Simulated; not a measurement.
# Grüneisen parameters and expansion of Be2C (Fm-3m), part 3 of 4

Aim: how the vibrations of Be2C shift with volume, and the expansion that follows.

Measurements to reproduce:
- heat capacity C_P per formula unit 43.3 J/mol/K near room temperature (given in “High-Throughput Prediction of Finite-Temperature Properties using the Quasi-Harmonic Approximation”, 2016, arXiv:1603.06924)

DFT PBE, scalar-relativistic, plane waves, PAW.

So far, highest frequency (cm⁻¹): step 5 (phonons, V/V0 1) 961.

The database entry behind the starting cell differs from later determinations by our own check (0.1 to 0.3 % short, probably kX units), so it need not match the best structure at ambient conditions.

**7. Lattice dynamics at this volume, V/V0 1.015**

The same q-mesh and k-mesh are kept at every volume, so that much of their error can cancel in the differences.

File input.yaml:

```yaml
crystal:
  lattice:
    - [0.0, 2.1750076599, 2.1750076599]
    - [2.1750076599, 0.0, 2.1750076599]
    - [2.1750076599, 2.1750076599, 0.0]
  atoms:
    - { symbol: Be, position: [0.25, 0.25, 0.25] }
    - { symbol: Be, position: [0.75, 0.75, 0.75] }
    - { symbol: C, position: [0.0, 0.0, 0.0] }
kpoints:
  mp_grid: { grid: [12, 12, 12] }
hamiltonian:
  xc: pbe
scf:
  occupations: { method: fixed }
output:
  eigenvalues: true
phonons:
  method: dfpt
  dielectric: true
  rigid_motions: translations
  qmesh: [4, 4, 4]
  temperatures: { t_max: 1000, t_step: 50 }
  qpath:
    path:
      - [[0.0, 0.0, 0.0], [0.5, 0.0, 0.5], [0.625, 0.25, 0.625]]
      - [[0.375, 0.375, 0.75], [0.0, 0.0, 0.0], [0.5, 0.5, 0.5], [0.5, 0.25, 0.75], [0.5, 0.0, 0.5]]
    npoints: 10
```

The run is started by

```console
$ dft run input.yaml --threads 4 --pin off --max-ram 8192MiB --backend cpu --events-out ev --progress --plain --runs-dir out
```

Numbers of over 12 decimals in the logs are rounded to 6 here.

The program printed:

```text
[...]
Crystal: 3 atoms, lattice volume = 20.578 Å³
Basis set: ecut = 420 eV, 411 PW (Γ), exchange–correlation on 48×48×48 points (8 copies of the dense FFT grid, shifted against one another)
Bands: 8, of which v1, the nominal top of the filled ones, is band 4 counted from 1 (3 counted from 0)
Symmetry: 48 space group operations
[...]
ω (cm⁻¹)  modes    IR ((D/Å)²/amu)
[...]
912.87      1            30.6495
  optical modes at Γ + LO–TO along q̂ = [0.0000, 0.0000, 1.0000]:
      ω (cm⁻¹)  modes    IR ((D/Å)²/amu)
        616.95      2            61.2989
        683.37      3             0.0000
        912.87      1            30.6495
--- Phonons (arbitrary-q DFPT): 8 irreducible q on the 4×4×4 mesh ---
[...]
interpolated dispersion: 63 rows × 9 modes
[...]
[key lines of the parts left out:]
SCF converged after 6 iterations
Free energy (F): -437.169585 eV
Fermi energy:    9.419998 eV
```

Run time: 62 s. Hardware: 4 threads of Arm Neoverse V1, shared host; peak memory 1.1 GiB; 3.9 min of CPU time.

LO-TO term included. Phonon branches along the path, in cm⁻¹:

| point | branch 1 | branch 2 | branch 3 | branch 4 | branch 5 | branch 6 | branch 7 | branch 8 | branch 9 |
| --- | --- | --- | --- | --- | --- | --- | --- | --- | --- |
| Γ | 0 | 0 | 0 | 617 | 617 | 683 | 683 | 683 | 913 |
| halfway | 282 | 282 | 528 | 563 | 624 | 624 | 686 | 686 | 936 |
| X | 388 | 388 | 405 | 597 | 597 | 706 | 706 | 759 | 945 |
| halfway | 392 | 400 | 422 | 589 | 629 | 701 | 703 | 754 | 922 |
| U | 392 | 433 | 472 | 568 | 675 | 694 | 705 | 738 | 869 |
| jump to K | 392 | 433 | 472 | 568 | 675 | 694 | 705 | 738 | 869 |
| halfway | 308 | 386 | 484 | 578 | 632 | 648 | 654 | 703 | 885 |
| Γ | 0 | 0 | 0 | 617 | 617 | 683 | 683 | 683 | 913 |
| halfway | 293 | 293 | 422 | 627 | 627 | 643 | 643 | 686 | 898 |
| L | 415 | 415 | 589 | 589 | 607 | 644 | 644 | 779 | 787 |
| halfway | 422 | 437 | 529 | 588 | 627 | 630 | 718 | 765 | 815 |
| W | 370 | 427 | 564 | 564 | 635 | 707 | 707 | 787 | 812 |
| halfway | 376 | 419 | 447 | 618 | 621 | 680 | 724 | 748 | 899 |
| X | 388 | 388 | 405 | 597 | 597 | 706 | 706 | 759 | 945 |

The phonon branches as a text plot (rows in cm⁻¹):

```
    928 |***************            ******                    ***
    889 |               **     *****      *****              *
    849 |                 *****                *            *
    810 |                                       *  *********
    770 |            ***                         ***********  ***
    731 |         ***   ********               **     ***  ****
    691 |********************** ***************     **   ********
    652 |  **    *      *  * ********     **********   *****
    612 |***************    *****************************   *****
    573 |      *       ****  ** *              * ***********
    533 |      **          *****              *     *****  *
    494 |        *         **** *            *              *
    454 |    **   **    ****   *                      **     *
    415 |           *******      *          *   *****************
    375 |         ************* *             **        *********
    336 |   *   **             * ***       * *
    296 |      *                *           *
    257 |    **                  ***      **
    217 |  *                      ***
    178 |   *                       *    **
    138 |  *                        *    *
     99 | *                          *  *
     59 | *                          *  *
     20 |*                            **
         Γ           X  U|K            Γ         L        W     X
```

No mode is imaginary beyond numerical noise at the solved wavevectors. The highest zone-centre mode (no LO–TO term) moved by -1.8 % for a volume change of +1.5 %.

**8. A cell at another volume, V/V0 0.985**

Symmetry fixes every atom, so a single point at the scaled cell gives the energy and pressure of this member.

The cell differs from the one that the last finished run ended in (a 3.076 → 3.045 Å, b 3.076 → 3.045 Å, c 3.076 → 3.045 Å).

input.yaml, the sections that differ from step 7:

```yaml
crystal:
  lattice:
    - [0.0, 2.1533643569, 2.1533643569]
    - [2.1533643569, 0.0, 2.1533643569]
    - [2.1533643569, 2.1533643569, 0.0]
  atoms:
    - { symbol: Be, position: [0.25, 0.25, 0.25] }
    - { symbol: Be, position: [0.75, 0.75, 0.75] }
    - { symbol: C, position: [0.0, 0.0, 0.0] }
output:
  forces: true
  stress: true
  eigenvalues: true
# kpoints, hamiltonian, scf: as in step 7
# phonons: removed
```

The program printed:

```text
[...]
Crystal: 3 atoms, lattice volume = 19.970 Å³
Basis set: ecut = 420 eV, 387 PW (Γ), exchange–correlation on 48×48×48 points (8 copies of the dense FFT grid, shifted against one another)
Bands: 8, of which v1, the nominal top of the filled ones, is band 4 counted from 1 (3 counted from 0)
Symmetry: 48 space group operations
[...]
k-points: 72 of 1728
[...]
Free energy (F): -437.169411 eV
[...]
Internal energy: -437.169411 eV  (E = F + TS)
E sigma→0 (E₀):  -437.169411 eV
Fermi energy:    9.767446 eV
[...]
--- Stress (GPa, compression-positive) ---
        3.125515      -0.000000      -0.000000
       -0.000000       3.125515      -0.000000
       -0.000000      -0.000000       3.125515
  P = ⅓ Tr σ = 3.1255 GPa (31.255 kbar)
--- Band table (eV; the first three rows and the last of 72) ---
[...]
[key lines of the parts left out:]
SCF converged after 6 iterations
```

Wall time 0.4 s (4 threads); peak memory 0.27 GiB.

The run ends at a pressure of 3.13 GPa.

**9. Phonons, V/V0 0.985**

The same q-mesh and k-mesh are kept at every volume, so that much of their error can cancel in the differences.

input.yaml, the sections that differ from step 8:

```yaml
output:
  eigenvalues: true
phonons:
  method: dfpt
  dielectric: true
  rigid_motions: translations
  qmesh: [4, 4, 4]
  temperatures: { t_max: 1000, t_step: 50 }
  qpath:
    path:
      - [[0.0, 0.0, 0.0], [0.5, 0.0, 0.5], [0.625, 0.25, 0.625]]
      - [[0.375, 0.375, 0.75], [0.0, 0.0, 0.0], [0.5, 0.5, 0.5], [0.5, 0.25, 0.75], [0.5, 0.0, 0.5]]
    npoints: 10
# crystal, kpoints, hamiltonian, scf: as in step 8
```

The program printed:

```text
[...]
Crystal: 3 atoms, lattice volume = 19.970 Å³
Basis set: ecut = 420 eV, 387 PW (Γ), exchange–correlation on 48×48×48 points (8 copies of the dense FFT grid, shifted against one another)
Bands: 8, of which v1, the nominal top of the filled ones, is band 4 counted from 1 (3 counted from 0)
Symmetry: 48 space group operations
[...]
ω (cm⁻¹)  modes    IR ((D/Å)²/amu)
[...]
942.47      1            30.1071
  optical modes at Γ + LO–TO along q̂ = [0.0000, 0.0000, 1.0000]:
      ω (cm⁻¹)  modes    IR ((D/Å)²/amu)
        651.93      2            60.2142
        708.34      3             0.0000
        942.47      1            30.1071
--- Phonons (arbitrary-q DFPT): 8 irreducible q on the 4×4×4 mesh ---
[...]
interpolated dispersion: 63 rows × 9 modes
[...]
[key lines of the parts left out:]
SCF converged after 7 iterations
Free energy (F): -437.169411 eV
Fermi energy:    9.767437 eV
```

It took 60 s on 4 threads; peak memory 1.1 GiB.

No mode is imaginary beyond numerical noise at the solved wavevectors. The highest zone-centre mode (no LO–TO term) moved by +1.8 % for a volume change of -1.5 %.

**10. A cell at another volume, V/V0 1.03**

Symmetry fixes every atom, so a single point at the scaled cell gives the energy and pressure of this member.

The cell differs from the one that the last finished run ended in (a 3.045 → 3.091 Å, b 3.045 → 3.091 Å, c 3.045 → 3.091 Å).

input.yaml, the sections that differ from step 9:

```yaml
crystal:
  lattice:
    - [0.0, 2.1856696326, 2.1856696326]
    - [2.1856696326, 0.0, 2.1856696326]
    - [2.1856696326, 2.1856696326, 0.0]
  atoms:
    - { symbol: Be, position: [0.25, 0.25, 0.25] }
    - { symbol: Be, position: [0.75, 0.75, 0.75] }
    - { symbol: C, position: [0.0, 0.0, 0.0] }
output:
  forces: true
  stress: true
  eigenvalues: true
# kpoints, hamiltonian, scf: as in step 9
# phonons: removed
```

The program printed:

```text
[...]
Crystal: 3 atoms, lattice volume = 20.883 Å³
Basis set: ecut = 420 eV, 411 PW (Γ), exchange–correlation on 48×48×48 points (8 copies of the dense FFT grid, shifted against one another)
Bands: 8, of which v1, the nominal top of the filled ones, is band 4 counted from 1 (3 counted from 0)
Symmetry: 48 space group operations
[...]
k-points: 72 of 1728
[...]
Free energy (F): -437.161321 eV
[...]
Internal energy: -437.161321 eV  (E = F + TS)
E sigma→0 (E₀):  -437.161321 eV
Fermi energy:    9.253686 eV
[...]
--- Stress (GPa, compression-positive) ---
       -5.669787       0.000000      -0.000000
        0.000000      -5.669787      -0.000000
       -0.000000       0.000000      -5.669787
  P = ⅓ Tr σ = -5.6698 GPa (-56.698 kbar)
--- Band table (eV; the first three rows and the last of 72) ---
[...]
[key lines of the parts left out:]
SCF converged after 6 iterations
```

The job ended after 0.4 s (4 threads; peak memory 0.27 GiB).

The run ends at a pressure of -5.67 GPa.

**11. Lattice dynamics at this volume, V/V0 1.03**

Phonons at this volume give one point of F(V, T); meshes stay fixed along the series.

input.yaml, the sections that differ from step 10:

```yaml
output:
  eigenvalues: true
phonons:
  method: dfpt
  dielectric: true
  rigid_motions: translations
  qmesh: [4, 4, 4]
  temperatures: { t_max: 1000, t_step: 50 }
  qpath:
    path:
      - [[0.0, 0.0, 0.0], [0.5, 0.0, 0.5], [0.625, 0.25, 0.625]]
      - [[0.375, 0.375, 0.75], [0.0, 0.0, 0.0], [0.5, 0.5, 0.5], [0.5, 0.25, 0.75], [0.5, 0.0, 0.5]]
    npoints: 10
# crystal, kpoints, hamiltonian, scf: as in step 10
```

The program printed:

```text
[...]
Crystal: 3 atoms, lattice volume = 20.883 Å³
Basis set: ecut = 420 eV, 411 PW (Γ), exchange–correlation on 48×48×48 points (8 copies of the dense FFT grid, shifted against one another)
Bands: 8, of which v1, the nominal top of the filled ones, is band 4 counted from 1 (3 counted from 0)
Symmetry: 48 space group operations
[...]
ω (cm⁻¹)  modes    IR ((D/Å)²/amu)
[...]
898.56      1            30.9190
  optical modes at Γ + LO–TO along q̂ = [0.0000, 0.0000, 1.0000]:
      ω (cm⁻¹)  modes    IR ((D/Å)²/amu)
        599.89      2            61.8380
        671.35      3             0.0000
        898.56      1            30.9190
--- Phonons (arbitrary-q DFPT): 8 irreducible q on the 4×4×4 mesh ---
[...]
interpolated dispersion: 63 rows × 9 modes
[...]
[key lines of the parts left out:]
SCF converged after 6 iterations
Free energy (F): -437.161321 eV
Fermi energy:    9.253686 eV
```

The job ended after 61 s (4 threads; peak memory 1.1 GiB).

LO-TO term included. Phonon branches along the path, in cm⁻¹:

| point | branch 1 | branch 2 | branch 3 | branch 4 | branch 5 | branch 6 | branch 7 | branch 8 | branch 9 |
| --- | --- | --- | --- | --- | --- | --- | --- | --- | --- |
| Γ | 0 | 0 | 0 | 600 | 600 | 671 | 671 | 671 | 899 |
| halfway | 276 | 276 | 520 | 552 | 610 | 610 | 672 | 672 | 922 |
| X | 377 | 377 | 395 | 588 | 588 | 689 | 689 | 746 | 934 |
| halfway | 381 | 389 | 412 | 581 | 620 | 685 | 686 | 742 | 910 |
| U | 382 | 422 | 460 | 561 | 658 | 676 | 698 | 726 | 857 |
| jump to K | 382 | 422 | 460 | 561 | 658 | 676 | 698 | 726 | 857 |
| halfway | 300 | 383 | 474 | 566 | 621 | 630 | 638 | 692 | 872 |
| Γ | 0 | 0 | 0 | 600 | 600 | 671 | 671 | 671 | 899 |
| halfway | 290 | 290 | 412 | 612 | 612 | 629 | 629 | 676 | 885 |
| L | 412 | 412 | 578 | 578 | 593 | 626 | 626 | 768 | 778 |
| halfway | 412 | 428 | 520 | 578 | 613 | 615 | 702 | 755 | 803 |
| W | 360 | 417 | 553 | 553 | 622 | 694 | 694 | 774 | 800 |
| halfway | 366 | 408 | 436 | 607 | 614 | 662 | 709 | 736 | 888 |
| X | 377 | 377 | 395 | 588 | 588 | 689 | 689 | 746 | 934 |

The phonon branches as a text plot (rows in cm⁻¹):

```
    916 |***************             ****                     ***
    877 |               **      *****    ******              *
    838 |                 ******               *            *
    799 |                                       *  *********
    760 |            ***                         ***********   **
    721 |         ***   ********               **     ***  ****
    682 |********************** ***************     **   ***  ***
    643 |  **    *      *************     ***   ****   **   **
    604 |***************    *  **********************************
    565 |      *       ****  ** *              *************
    526 |      **          **  *              *     *****  *
    487 |                  **** *            *              *
    448 |    **  *       ***   *                             *
    409 |         *********      *          *   *****************
    370 |         ************* *             **        *********
    331 |   *    *             * ***       * *
    292 |      **               *           *
    253 |                        ***      **
    214 |  * **                   ***
    175 |   *                       *    **
    136 |  *                        *    *
     97 | *                          *  *
     58 | *                          *  *
     19 |*                            **
         Γ           X  U|K            Γ         L        W     X
```

No mode is imaginary beyond numerical noise at the solved wavevectors. The highest zone-centre mode (no LO–TO term) moved by -3.5 % for a volume change of +3.0 %.

**12. A cell at another volume, V/V0 0.97**

Symmetry fixes every atom, so a single point at the scaled cell gives the energy and pressure of this member.

The cell differs from the one that the last finished run ended in (a 3.091 → 3.030 Å, b 3.091 → 3.030 Å, c 3.091 → 3.030 Å).

input.yaml, the sections that differ from step 11:

```yaml
crystal:
  lattice:
    - [0.0, 2.1423776129, 2.1423776129]
    - [2.1423776129, 0.0, 2.1423776129]
    - [2.1423776129, 2.1423776129, 0.0]
  atoms:
    - { symbol: Be, position: [0.25, 0.25, 0.25] }
    - { symbol: Be, position: [0.75, 0.75, 0.75] }
    - { symbol: C, position: [0.0, 0.0, 0.0] }
output:
  forces: true
  stress: true
  eigenvalues: true
# kpoints, hamiltonian, scf: as in step 11
# phonons: removed
```

The program printed:

```text
[...]
Crystal: 3 atoms, lattice volume = 19.666 Å³
Basis set: ecut = 420 eV, 387 PW (Γ), exchange–correlation on 48×48×48 points (8 copies of the dense FFT grid, shifted against one another)
Bands: 8, of which v1, the nominal top of the filled ones, is band 4 counted from 1 (3 counted from 0)
Symmetry: 48 space group operations
[...]
k-points: 72 of 1728
[...]
Free energy (F): -437.160396 eV
[...]
Internal energy: -437.160396 eV  (E = F + TS)
E sigma→0 (E₀):  -437.160396 eV
Fermi energy:    9.947979 eV
[...]
--- Stress (GPa, compression-positive) ---
        6.477952       0.000000       0.000000
        0.000000       6.477952      -0.000000
        0.000000       0.000000       6.477952
  P = ⅓ Tr σ = 6.4780 GPa (64.780 kbar)
--- Band table (eV; the first three rows and the last of 72) ---
[...]
[key lines of the parts left out:]
SCF converged after 6 iterations
```

The job ended after 0.4 s (4 threads; peak memory 0.27 GiB; 1.2 s of CPU time).

The run ends at a pressure of 6.48 GPa.

**13. Phonons, V/V0 0.97**

Phonons at this volume give one point of F(V, T); meshes stay fixed along the series.

input.yaml, the sections that differ from step 12:

```yaml
output:
  eigenvalues: true
phonons:
  method: dfpt
  dielectric: true
  rigid_motions: translations
  qmesh: [4, 4, 4]
  temperatures: { t_max: 1000, t_step: 50 }
  qpath:
    path:
      - [[0.0, 0.0, 0.0], [0.5, 0.0, 0.5], [0.625, 0.25, 0.625]]
      - [[0.375, 0.375, 0.75], [0.0, 0.0, 0.0], [0.5, 0.5, 0.5], [0.5, 0.25, 0.75], [0.5, 0.0, 0.5]]
    npoints: 10
# crystal, kpoints, hamiltonian, scf: as in step 12
```

The program printed:

```text
[...]
Crystal: 3 atoms, lattice volume = 19.666 Å³
Basis set: ecut = 420 eV, 387 PW (Γ), exchange–correlation on 48×48×48 points (8 copies of the dense FFT grid, shifted against one another)
Bands: 8, of which v1, the nominal top of the filled ones, is band 4 counted from 1 (3 counted from 0)
Symmetry: 48 space group operations
[...]
ω (cm⁻¹)  modes    IR ((D/Å)²/amu)
[...]
957.83      1            29.8337
  optical modes at Γ + LO–TO along q̂ = [0.0000, 0.0000, 1.0000]:
      ω (cm⁻¹)  modes    IR ((D/Å)²/amu)
        669.96      2            59.6674
        721.35      3             0.0000
        957.83      1            29.8337
--- Phonons (arbitrary-q DFPT): 8 irreducible q on the 4×4×4 mesh ---
[...]
interpolated dispersion: 63 rows × 9 modes
[...]
[key lines of the parts left out:]
SCF converged after 6 iterations
Free energy (F): -437.160396 eV
Fermi energy:    9.947979 eV
```

Wall time 60 s (4 threads); peak memory 1 GiB; 3.8 min of CPU time.

No mode is imaginary beyond numerical noise at the solved wavevectors. The highest zone-centre mode (no LO–TO term) moved by +3.7 % for a volume change of -3.0 %.

**14. A cell at another volume, V/V0 1.05**

Symmetry fixes every atom, so a single point at the scaled cell gives the energy and pressure of this member.

The cell differs from the one that the last finished run ended in (a 3.030 → 3.111 Å, b 3.030 → 3.111 Å, c 3.030 → 3.111 Å).

File input.yaml:

```yaml
crystal:
  lattice:
    - [0.0, 2.1997257721, 2.1997257721]
    - [2.1997257721, 0.0, 2.1997257721]
    - [2.1997257721, 2.1997257721, 0.0]
  atoms:
    - { symbol: Be, position: [0.25, 0.25, 0.25] }
    - { symbol: Be, position: [0.75, 0.75, 0.75] }
    - { symbol: C, position: [0.0, 0.0, 0.0] }
kpoints:
  mp_grid: { grid: [12, 12, 12] }
hamiltonian:
  xc: pbe
scf:
  occupations: { method: fixed }
output:
  forces: true
  stress: true
  eigenvalues: true
  write_density: true
  write_potential: true
  elf: true
  volumetric_format: npy
```

The program printed:

```text
[...]
Crystal: 3 atoms, lattice volume = 21.288 Å³
Basis set: ecut = 420 eV, 411 PW (Γ), exchange–correlation on 48×48×48 points (8 copies of the dense FFT grid, shifted against one another)
Bands: 8, of which v1, the nominal top of the filled ones, is band 4 counted from 1 (3 counted from 0)
Symmetry: 48 space group operations
[...]
k-points: 72 of 1728
[...]
Free energy (F): -437.142674 eV
[...]
Internal energy: -437.142674 eV  (E = F + TS)
E sigma→0 (E₀):  -437.142674 eV
Fermi energy:    9.038799 eV
[...]
--- Stress (GPa, compression-positive) ---
       -9.042770       0.000000      -0.000000
       -0.000000      -9.042770      -0.000000
       -0.000000      -0.000000      -9.042770
  P = ⅓ Tr σ = -9.0428 GPa (-90.428 kbar)
--- Band table (eV; the first three rows and the last of 72) ---
[...]
[key lines of the parts left out:]
SCF converged after 6 iterations
```

The job ended after 0.5 s (4 threads; peak memory 0.28 GiB).

The run ends at a pressure of -9.04 GPa.

[end of part 3 of 4]

[Logs are printed without paths, hosts, clocks, repeated set-up lines and the standing remarks that a program may print on its own settings, such as how far it seeks lower states.]

[Hosts, paths, dates, database ids (printed as entryN), source tags and the programs' standing remarks are cut or masked in the printed files.]

[A step with changed settings may run another functional than the one named; its input shows which.]

[Of the runs on displaced cells, only some may be shown.]
